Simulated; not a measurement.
# Charge state −1 of V_Na-V_Cl in NaCl (Fm-3m), part 2 of 2

Aim: the structure, spin and electronic states of V_Na-V_Cl in NaCl (Fm-3m) with charge −1. The model is a cell of 54 host atoms with 1 Na and 1 Cl taken out.

Plane-wave PAW DFT, PBEsol; relaxation and single points of a defect supercell at fixed charge in a uniform background.

So far: Starting point; Geometry, PBEsol.

## Step 3: Single point

Level of this step: plane-wave PAW DFT, PBEsol; single point of a charged defect supercell on the structure relaxed with PBEsol; PAW set soft_1.

Defect states can disperse in a cell of this size, so the energy is taken again at a 2×2×2 shifted mesh, on the relaxed structure. This run also reports how far each state near the gap is spread, and the spin density at the nuclei.

The sampling is now a 2×2×2 shifted mesh.

The input, qm1_M1.point/input.yaml:

```yaml
crystal:
  checkpoint: "../qm1_M1.relax.run"
  host: checkpoint
total_charge: -1
basis:
  ecutwfc: 420
  xc_grid: 2
hamiltonian:
  xc: pbesol
  pseudopotentials: { kind: paw, paw: { folder: soft_1 }, xc_functional: pbe }
kpoints:
  mp_grid: { grid: [2, 2, 2], shift: [0.5, 0.5, 0.5] }
magnetization:
  spin_polarized: true
  initial_magnetization: 1
  spin_locking: { lock_magnetization: hard }
scf:
  occupations: { method: fermi_dirac, width: 0.01 }
  max_iter: 100
output:
  forces: true
  eigenvalues: true
  charged_corrections:
    epsilon: 2.56
    static_epsilon: 6.02
    defect_position: [0.583333, 0.583333, 0.416667]
  eigenstates: { localisation: true }
  populations: true
  efg: {}
checkpoint:
  read: "../qm1_M1.relax.run"
  write: "../qm1_M1.point.run"
  compress: false
  write_wavefunctions: false
  write_every: 100000
```

Started as:

```
> dft run input.yaml --threads 4 --pin off --max-ram 7536MiB --backend cpu --events-out ev --progress --plain --runs-dir out
```

Numbers of over 12 decimals in the logs are rounded to 6 here.

The program printed:

```text
[...]
crystal.checkpoint: the structure is that of <dir>, a `relax` run, at its step 4: its result, under pbesol at a charge of -1 e; 52 atoms read, 0 with a starting moment; crystal.structure_sha256 for this input is
[...]
Crystal: 52 atoms, lattice volume = 1186.628 Å³
Basis set: ecut = 420 eV, 23289 PW (Γ), exchange–correlation on 160×160×160 points (8 copies of the dense FFT grid, shifted against one another)
Bands: 261, of which v1, the nominal top of the filled ones, is band 209 counted from 1 (208 counted from 0)
Symmetry: 1 space group operations
[...]
k-points: 4 of 8 (time reversal used)
[...]
Starting moments: Σ|m| = 1 μB on 52 of 52 sites; this step starts from the density that it was given
[...]
SCF iter   7: F=-66040.860983 eV  HF=-66040.860983 eV  |F-HF|=5.49e-8  |Δ(HF+E_count)|=   3.81e-7  Δρ=4.61e-7 (↑4.54e-7 ↓4.61e-7)  dr2=2.37e-8  dr2_m=2.20e-10  M=1.000 μB ∫|m|=1.010 μB  ethr=2.40e-11  ⟨swp⟩=11.9  Hψ=10834  notcnv=0
SCF 1 converged in 7 iterations: F = -66040.860983 eV  dr2 = 2.37e-8
[...]
SCF converged after 7 iterations
Stability checked in part: among states of this total moment the steps that led to this state did not find it unstable. No probe was made; neither looks for a lower state of another moment (fixed_total_moment; see scf.lower_state_search)
Magnetization: 1.0000 μB (209.0000 up, 208.0000 down)
Absolute magnetization: 1.0105 μB (∫|ρ↑−ρ↓|, with the PAW one-centre terms)
[...]
Per-site moments (μB) at R_I (Å): [(0.000232826, 1.110931), (0.000592075, 1.152793), (0.000945409, 1.152990), [... 49 left out ...]
Free energy (F): -66040.860983 eV
[...]
Internal energy: -66040.860983 eV  (E = F + TS)
E sigma→0 (E₀):  -66040.860983 eV
Fermi energy:    5.521097 (↑ 5.834830, ↓ 3.364612) eV
[...]
--- Forces (eV/Å), atoms counted from 1 ---
  atom   1  Na    -0.00292829    -0.00125745    -0.00474694
  atom   2  Cl    -0.00017183     0.00140258    -0.00293340
  [... 18 atoms left out ...]
  atom  21  Na    -0.00541859     0.00758457    -0.00284841
  [... 9 atoms left out ...]
  atom  31  Cl    -0.00005518    -0.01002318     0.01038039
  atom  32  Na    -0.00397569     0.04179188    -0.00765638
  atom  33  Cl     0.00676274    -0.00062808     0.00607287
  atom  34  Na    -0.04594783     0.00139624    -0.00282511
  [... 8 atoms left out ...]
  atom  43  Cl    -0.00960091    -0.00009327     0.00956981
  atom  44  Na     0.04220649     0.00132826    -0.00215485
  atom  45  Cl    -0.00165404     0.00372659     0.00242639
  atom  46  Na     0.00217004    -0.04289065    -0.00148745
  [... 1 atom left out ...]
  atom  48  Na     0.00701054     0.00572445    -0.00656204
  [... 4 atoms left out ...]
  max |Σ_I F_I| component: 1.93e-5 eV/Å
--- PAW observables at the nuclei: V_zz in 10²¹ V/m², potentials from the cell's mean, atoms counted from 1 ---
  [... 40 lines on atoms farther from the defect left out ...]
  atom  21  Na V_zz =    +0.143601   η = 0.8089   by run symmetry: allowed
            electrostatic potential = -974.872102 V   contact ρ = 5895.051517 e/Å³   contact ρ_s (e/Å³): all electrons +0.011144, valence +0.010804
  [... 18 lines on atoms farther from the defect left out ...]
  atom  31  Cl V_zz =    -2.352641   η = 0.0757   by run symmetry: allowed
[...]
atom  32  Na V_zz =    +0.346073   η = 0.7542   by run symmetry: allowed
[...]
atom  33  Cl V_zz =    -2.350838   η = 0.0785   by run symmetry: allowed
[...]
atom  34  Na V_zz =    +0.339797   η = 0.7512   by run symmetry: allowed
[...]
atom  43  Cl V_zz =    -2.354681   η = 0.0761   by run symmetry: allowed
[...]
atom  44  Na V_zz =    +0.341248   η = 0.7497   by run symmetry: allowed
[...]
atom  45  Cl V_zz =    -2.356017   η = 0.0798   by run symmetry: allowed
[...]
atom  46  Na V_zz =    +0.341613   η = 0.7127   by run symmetry: allowed
[...]
atom  48  Na V_zz =    +0.144157   η = 0.7999   by run symmetry: allowed
[...]
--- Charged-cell corrections in eV (Makov–Payne, q = -1.000 e, ε = 2.560 of the electrons, 6.020 with the ions) ---
[...]
E_corr1          = +0.767273  (monopole, q²α_M/2εL)
  F Makov-Payne    = n/a  (the rows are of the electrons' constant alone; dft place-levels tells what screens the charge)
[...]
--- Band table (eV; the first three rows and the last of 8) ---
[...]
[... further k-points left out ...]
--- Löwdin populations: 52 sites ---
  site symbol       q [e]    m [muB]
     0     Na      8.3222     0.0003
     1     Cl      7.6545     0.0008
  [... 18 atoms left out ...]
    20     Na      8.3163     0.0025
  [... 9 atoms left out ...]
    30     Cl      7.6632     0.0058
    31     Na      8.3967     0.1223
    32     Cl      7.6632     0.0057
    33     Na      8.3962     0.1214
  [... 8 atoms left out ...]
    42     Cl      7.6632     0.0058
    43     Na      8.3968     0.1222
    44     Cl      7.6632     0.0057
    45     Na      8.3969     0.1225
  [... 1 atom left out ...]
    47     Na      8.3163     0.0025
  [... 4 atoms left out ...]
  spilling = 0.002902 (of n_electrons = 417.000000)
```

The job ended after 3.1 min (4 threads of Arm Neoverse V2, shared host; peak memory 5.6 GiB; 12 min of CPU time).

Under PBEsol at a 2×2×2 shifted mesh the largest force component on this structure is 0.05 eV/Å.

From eigenstates.tsv, first k-point; energies on the run's zero. The participation number counts the atoms that a state is spread over, of 52; bands count from 0.

```
spin  band  energy (eV)  occupation  participation  largest share on  share
down   202        0.703        1.00           21.8              Cl43   0.08
down   203        0.715        1.00           10.6              Cl45   0.15
down   204        0.810        1.00            8.4              Cl31   0.19
down   205        0.902        1.00            8.0              Cl31   0.23
down   206        0.930        1.00            6.5              Cl45   0.26
down   207        0.931        1.00            5.2              Cl49   0.39
down   208        5.783        0.00           25.4              Na28   0.09
down   209        6.745        0.00           27.7              Na28   0.08
down   210        7.380        0.00           48.1              Na46   0.03
down   211        7.695        0.00           35.2              Na32   0.06
down   212        7.754        0.00           42.7              Na28   0.06
  up   203        0.713        1.00           10.6              Cl45   0.15
  up   204        0.806        1.00            8.4              Cl49   0.19
  up   205        0.898        1.00            7.7              Cl31   0.23
  up   206        0.925        1.00            6.5              Cl45   0.26
  up   207        0.930        1.00            5.1              Cl49   0.39
  up   208        5.101        1.00           10.1              Na28   0.16
  up   209        6.410        0.00           47.4              Na28   0.04
  up   210        7.269        0.00           40.6              Na34   0.05
  up   211        7.516        0.00           22.1              Na46   0.09
  up   212        7.639        0.00           34.3              Na28   0.08
  up   213        7.829        0.00           45.9              Na28   0.04
```

Under PBEsol at the first k-point of a 2×2×2 shifted mesh, the highest filled state is spin up, spread over 10 of 52 atoms, and the lowest empty one, 0.68 eV above it, is spin down, spread over 25 of 52 atoms.

Valence electrons by atom (Löwdin), nearest atoms first, with the excess over far atoms of the same element, which can also hold differences between inequivalent host sites (the log counts sites from 0):

```
atom  distance from the centre (Å)  electrons  excess
Na32                          3.08      8.397   0.077
Na44                          3.09      8.397   0.077
Na34                          3.09      8.396   0.077
Na46                          3.09      8.397   0.077
Cl31                          3.21      7.663   0.008
Cl43                          3.22      7.663   0.008
Cl33                          3.22      7.663   0.008
Cl45                          3.23      7.663   0.008
```

The atoms' spheres hold 0.20 of the 1 μB, none over 0.03 μB.

Isotropic hyperfine couplings from the contact spin densities (Fermi contact term with core polarisation, no dipolar part), the largest:

```csv
atom,isotope,distance from the centre (Å),contact spin density (e/Å³),A (MHz)
Na28,23Na,4.17,0.677,118.7
Na46,23Na,3.09,0.465,81.5
Na44,23Na,3.09,0.464,81.4
Na32,23Na,3.08,0.464,81.4
Na34,23Na,3.09,0.459,80.5
Cl10,35Cl,5.05,0.441,28.6
Cl22,35Cl,5.06,0.440,28.6
Cl12,35Cl,5.05,0.433,28.1
Cl24,35Cl,5.06,0.432,28.1
Cl29,35Cl,4.22,0.343,22.3
```

From the caveats of place-levels on the PBEsol run of this state at a 2×2×2 shifted mesh, each cut to its opening words:

- charge −1 (1 μB): its alignment with the host at atomic sites is doubtful: the cell is too small to show whether the defect's potential has decayed: take a larger one
- charge −1 (1 μB): the far atoms show a dipole or second moment of the defect's charge, for which the correction takes or leaves out 0.21 eV: further moments aren't read, and the [...]

## Step 4: Results

| Item | Value |
| --- | --- |
| charge | −1 |
| total moment | 1.00 μB, locked in the input |
| energy gained in the first finished relaxation of this state as set up | 0.36 eV, from the randomly displaced start |
| largest displacement from the ideal sites | 0.11 Å |
| atoms nearest to the centre | Na 3.08, Na 3.09, Na 3.09, Na 3.09, Cl 3.21, Cl 3.22, Cl 3.22, Cl 3.23 Å |
| correction by place-levels, image charge and alignment (PBEsol) | 0.60 eV |
| highest filled state at the first k-point | spin up, spread over 10 of 52 atoms |
| lowest empty state at the first k-point | 0.68 eV above it, spin down, spread over 25 of 52 atoms |
| largest contact hyperfine coupling | 119 MHz (23Na, Na28) |

In words: At charge −1 the cell relaxes by 0.36 eV from its start (a figure that depends in part on that start) in its first finished relaxation; after the last one (PBEsol) atoms stand up to 0.11 Å from the ideal sites; at the first k-point the highest filled state is spread over 10 of 52 atoms and the lowest empty one lies 0.68 eV above it. place-levels (PBEsol) holds charge −1 at 1 μB, and puts (0/−1) at 4.89 eV above the valence top, with a gap of 5.01 eV. The energy fell by 0.365 eV from the randomly displaced start; against the sites as typed, Cl49 ends farthest off, by 0.11 Å, once the mean shift is taken out. Against a neutral run at the same places, place-levels reads the difference in charge as narrow (0.67 Å where it is widest against the cell, wide from 1.68 Å); the carrier so read can be that of either run. What this leaves open: PBEsol makes the gap too small and tends to spread out bound carriers.

[Logs are printed without paths, hosts, clocks, repeated set-up lines and the standing remarks that a program may print on its own settings, such as how far it seeks lower states.]

[Hosts, paths, dates, database ids (printed as entryN), source tags and the programs' standing remarks are cut or masked in the printed files.]

[A defect's name tells the site on which it was built; relaxed atoms can leave that site.]

[For some hosts the program warned that the k-mesh of the response run may be too coarse for force constants and the static dielectric constant; such warnings are not shown here.]
